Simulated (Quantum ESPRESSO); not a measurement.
# NiS2: which magnetic order is lowest

Wanted: the moments of NiS2 and the energy of each order that was tried.

Main program and level: Quantum ESPRESSO 7.5; PBE; plane waves with GBRV 1.5 PBE potentials, no spin-orbit coupling.

**1. Set-up**

Symmetry: Pnnm, No. 58, orthorhombic system. The conventional cell has a = 4.612 Å, b = 5.703 Å, c = 3.564 Å, α = 90.00°, β = 90.00°, γ = 90.00°. Ni has 6 S at 2.37 to 2.40 Å nearest. Nearest to S lie 1 S at 2.08 Å and 3 Ni at 2.37 to 2.40 Å. Farther neighbours and most contacts between anions are not listed.

The cell comes from Materials Project 2023-11-01, a database of computed structures, and need not be the stable phase.

**2. Start 1: ferro ++**

The signs are those of the starting moments on the seeded atoms, the atoms that are given a moment.

File pw.in:

```
&CONTROL
  calculation = 'scf'
  prefix = 'pwscf'
  outdir = './tmp'
  pseudo_dir = './pseudo'
  disk_io = 'nowf'
/
&SYSTEM
  ibrav = 0
  celldm(1) = 8
  nat = 6
  ntyp = 2
  ecutwfc = 40
  ecutrho = 280
  nbnd = 42
  occupations = 'smearing'
  smearing = 'fd'
  degauss = 0.00734986
  nspin = 2
  starting_magnetization(1) = 0.1111
  starting_magnetization(2) = 0
/
&ELECTRONS
  conv_thr = 1.2d-08
  electron_maxstep = 150
  mixing_beta = 0.3
/
ATOMIC_SPECIES
Ni     58.6934 ni_pbe_v1.4.uspp.F.UPF
S      32.0600 s_pbe_v1.4.uspp.F.UPF
CELL_PARAMETERS alat
   1.0894890490063    0.0000000000000    0.0000000000000
   0.0000000000000    0.8419251496861    0.0000000000000
  -0.0000235703414    0.0000000000000    1.3472329996193
ATOMIC_POSITIONS crystal
Ni      0.5000000000    0.5000000000    0.5000000000
Ni      0.0000000000    0.0000000000    0.0000000000
S       0.3205000900    0.5000000000    0.8900203700
S       0.1795053200    0.0000000000    0.3900307800
S       0.8204946800    0.0000000000    0.6099692200
S       0.6794999100    0.5000000000    0.1099796300
K_POINTS automatic
6 6 6 0 0 0
```

Started as:

```bash
OMP_NUM_THREADS=1 mpirun -n 2 pw.x -nk 2 -in pw.in > pw.out
```

Log:

```text
Program PWSCF v.7.5 starts

     Message from routine setup:
     using ibrav=0 with symmetry is DISCOURAGED, use correct ibrav instead

     K-points division:     npool     =       2
     Subspace diagonalization in iterative solution of the eigenvalue problem:

     G-vector sticks info
     --------------------
     sticks:   dense  smooth     PW     G-vecs:    dense   smooth      PW
     Sum        1305     753    229                50013    21643    3663

     Using Slab Decomposition

     bravais-lattice index     =            0
     lattice parameter (alat)  =       8.0000  a.u.
     unit-cell volume          =     632.7163 (a.u.)^3
     number of atoms/cell      =            6
     number of atomic types    =            2
     number of electrons       =        60.00
     number of Kohn-Sham states=           42
     kinetic-energy cutoff     =      40.0000  Ry
     charge density cutoff     =     280.0000  Ry
     scf convergence threshold =      1.2E-08
     mixing beta               =       0.3000
     number of iterations used =            8  plain     mixing
     Exchange-correlation=  SLA  PW   PBX  PBC
                           (   1   4   3   4   0   0   0)

     celldm(1)=   8.000000  celldm(2)=   0.000000  celldm(3)=   0.000000
     celldm(4)=   0.000000  celldm(5)=   0.000000  celldm(6)=   0.000000

     crystal axes: (cart. coord. in units of alat)
               a(1) = (   1.089489   0.000000   0.000000 )
               a(2) = (   0.000000   0.841925   0.000000 )
               a(3) = (  -0.000024   0.000000   1.347233 )

     reciprocal axes: (cart. coord. in units 2 pi/alat)
               b(1) = (  0.917861 -0.000000  0.000016 )
               b(2) = (  0.000000  1.187754 -0.000000 )
               b(3) = (  0.000000  0.000000  0.742262 )

     PseudoPot. # 1 for Ni read from file:
     ni_pbe_v1.4.uspp.F.UPF
     Pseudo is Ultrasoft + core correction, Zval = 18.0
     Generated by new atomic code, or converted to UPF format
     Using radial grid of  865 points,  6 beta functions with:
                l(1) =   0
                l(2) =   0
                l(3) =   1
                l(4) =   1
                l(5) =   2
                l(6) =   2
     Q(r) pseudized with 10 coefficients,  rinner =    0.980   0.980   0.980
                                                       0.980   0.980

     PseudoPot. # 2 for S  read from file:
     s_pbe_v1.4.uspp.F.UPF
     Pseudo is Ultrasoft + core correction, Zval =  6.0
     Generated by new atomic code, or converted to UPF format
     Using radial grid of  907 points,  6 beta functions with:
                l(1) =   0
                l(2) =   0
                l(3) =   1
                l(4) =   1
                l(5) =   2
                l(6) =   2
     Q(r) pseudized with  8 coefficients,  rinner =    1.300   1.300   1.300
                                                       1.300   1.300

     atomic species   valence    mass     pseudopotential
     Ni               18.00    58.69340     Ni( 1.00)
     S                 6.00    32.06000     S ( 1.00)

     Starting magnetic structure
     atomic species   magnetization
     Ni              0.111
     S               0.000

      4 Sym. Ops., with inversion, found

   Cartesian axes

     site n.     atom                  positions (alat units)
         1        Ni     tau(   1) = (   0.5447327   0.4209626   0.6736165  )
         2        Ni     tau(   2) = (   0.0000000   0.0000000   0.0000000  )
         3        S      tau(   3) = (   0.3491604   0.4209626   1.1990648  )
         4        S      tau(   4) = (   0.1955599   0.0000000   0.5254623  )
         5        S      tau(   5) = (   0.8939056   0.0000000   0.8217707  )
         6        S      tau(   6) = (   0.7403051   0.4209626   0.1481682  )

     number of k points=    80  Fermi-Dirac smearing, width (Ry)=  0.0073
                       cart. coord. in units 2pi/alat
        k(    1) = (   0.0000000   0.0000000   0.0000000), wk =   0.0046296
        k(    2) = (   0.0000000   0.0000000   0.1237104), wk =   0.0092593
        k(    3) = (   0.0000000   0.0000000   0.2474207), wk =   0.0092593
        k(    4) = (   0.0000000   0.0000000  -0.3711311), wk =   0.0046296
        k(    5) = (   0.0000000   0.1979590   0.0000000), wk =   0.0092593
        [... 75 further k-points ...]

     Dense  grid:    50013 G-vectors     FFT dimensions: (  48,  36,  60)

     Smooth grid:    21643 G-vectors     FFT dimensions: (  36,  27,  45)

     Check: negative core charge=   -0.000007
     Generating pointlists ...
     new r_m :   0.2313 (alat units)  1.8502 (a.u.) for type    1
     new r_m :   0.2024 (alat units)  1.6193 (a.u.) for type    2

     Initial potential from superposition of free atoms

     starting charge      55.9999, renormalised to      60.0000
     Starting wfcs are   42 randomized atomic wfcs

     Self-consistent Calculation

     iteration #  1     ecut=    40.00 Ry     beta= 0.30
     Davidson diagonalization with overlap
     ethr =  1.00E-02,  avg # of iterations =  5.7

     total energy              =    -748.72692040 Ry
     estimated scf accuracy    <      93.44872051 Ry

     total magnetization       =     0.55 Bohr mag/cell
     absolute magnetization    =     0.66 Bohr mag/cell

     iteration #  2     ecut=    40.00 Ry     beta= 0.30
     Davidson diagonalization with overlap
     ethr =  1.00E-02,  avg # of iterations =  3.0

     total energy              =    -783.63449267 Ry
     estimated scf accuracy    <      46.44592791 Ry

     total magnetization       =     0.10 Bohr mag/cell
     absolute magnetization    =     0.20 Bohr mag/cell

     iteration #  3     ecut=    40.00 Ry     beta= 0.30
     Davidson diagonalization with overlap
     ethr =  1.00E-02,  avg # of iterations =  2.0

     total energy              =    -781.25834093 Ry
     estimated scf accuracy    <      12.77393868 Ry

     total magnetization       =     0.12 Bohr mag/cell
     absolute magnetization    =     0.18 Bohr mag/cell

     [... further iterations left out ...]

     iteration # 26     ecut=    40.00 Ry     beta= 0.30
     Davidson diagonalization with overlap
     ethr =  9.68E-11,  avg # of iterations =  2.0

     total energy              =    -783.05327861 Ry
     estimated scf accuracy    <       0.00000002 Ry

     total magnetization       =     0.00 Bohr mag/cell
     absolute magnetization    =     0.00 Bohr mag/cell

     iteration # 27     ecut=    40.00 Ry     beta= 0.30
     Davidson diagonalization with overlap
     ethr =  3.71E-11,  avg # of iterations =  3.0

     total energy              =    -783.05327911 Ry
     estimated scf accuracy    <       0.00000003 Ry

     total magnetization       =    -0.00 Bohr mag/cell
     absolute magnetization    =     0.00 Bohr mag/cell

     iteration # 28     ecut=    40.00 Ry     beta= 0.30
     Davidson diagonalization with overlap
     ethr =  3.71E-11,  avg # of iterations =  1.7

     total energy              =    -783.05327933 Ry
     estimated scf accuracy    <       0.00000002 Ry

     total magnetization       =    -0.00 Bohr mag/cell
     absolute magnetization    =     0.00 Bohr mag/cell

     iteration # 29     ecut=    40.00 Ry     beta= 0.30
     Davidson diagonalization with overlap
     ethr =  3.71E-11,  avg # of iterations =  1.4

     Magnetic moment per site  (integrated on atomic sphere of radius R)
     atom   1 (R=0.231)  charge= 16.3826  magn= -0.0002
     atom   2 (R=0.231)  charge= 16.3825  magn=  0.0003
     atom   3 (R=0.202)  charge=  3.1009  magn=  0.0000
     atom   4 (R=0.202)  charge=  3.1009  magn=  0.0000
     atom   5 (R=0.202)  charge=  3.1009  magn=  0.0000
     atom   6 (R=0.202)  charge=  3.1009  magn=  0.0000

     End of self-consistent calculation

     Number of k-points >= 100: set verbosity='high' to print the bands.

     the Fermi energy is    10.4032 ev

!    total energy              =    -783.05327950 Ry
     estimated scf accuracy    <          9.6E-10 Ry
     smearing contrib. (-TS)   =      -0.01128039 Ry
     internal energy E=F+TS    =    -783.04199911 Ry

     The total energy is F=E-TS. E is the sum of the following terms:
     one-electron contribution =    -581.93293354 Ry
     hartree contribution      =     319.00450278 Ry
     xc contribution           =    -104.91510525 Ry
     ewald contribution        =    -415.19846310 Ry

     total magnetization       =     0.00 Bohr mag/cell
     absolute magnetization    =     0.00 Bohr mag/cell

     convergence has been achieved in  29 iterations

=------------------------------------------------------------------------------=
   JOB DONE.
=------------------------------------------------------------------------------=
```

It took 6.4 min on 2 MPI ranks of Arm Neoverse V2, shared host; peak memory 0.59 GiB.

Spin moment in the atom's sphere by atom:

```
atom  spin moment in the atom's sphere (μB)
 Ni1                                -0.0002
 Ni2                                 0.0003
  S3                                 0.0000
  S4                                 0.0000
  S5                                 0.0000
  S6                                 0.0000
```

Numbers from this step:

| Quantity | Value |
| --- | --- |
| smearing term TS | 0.1535 eV |
| magnetization | 0 μB |
| absolute magnetization | 0 μB |
| final state | non-magnetic |

[end of part 1 of 2]

[Logs and program files are shortened in this print: banners, set-up blocks, solver, clock and traceback lines can be left out without a mark of their own.]

[Logs are printed without paths, hosts, clocks, repeated set-up lines and the standing remarks that a program may print on its own settings, such as how far it seeks lower states.]

[Hosts, paths, dates, database ids (printed as entryN), source tags and the programs' standing remarks are cut or masked in the printed files.]

[Where a cell is said to come from a database of computed structures, the database is the Materials Project.]
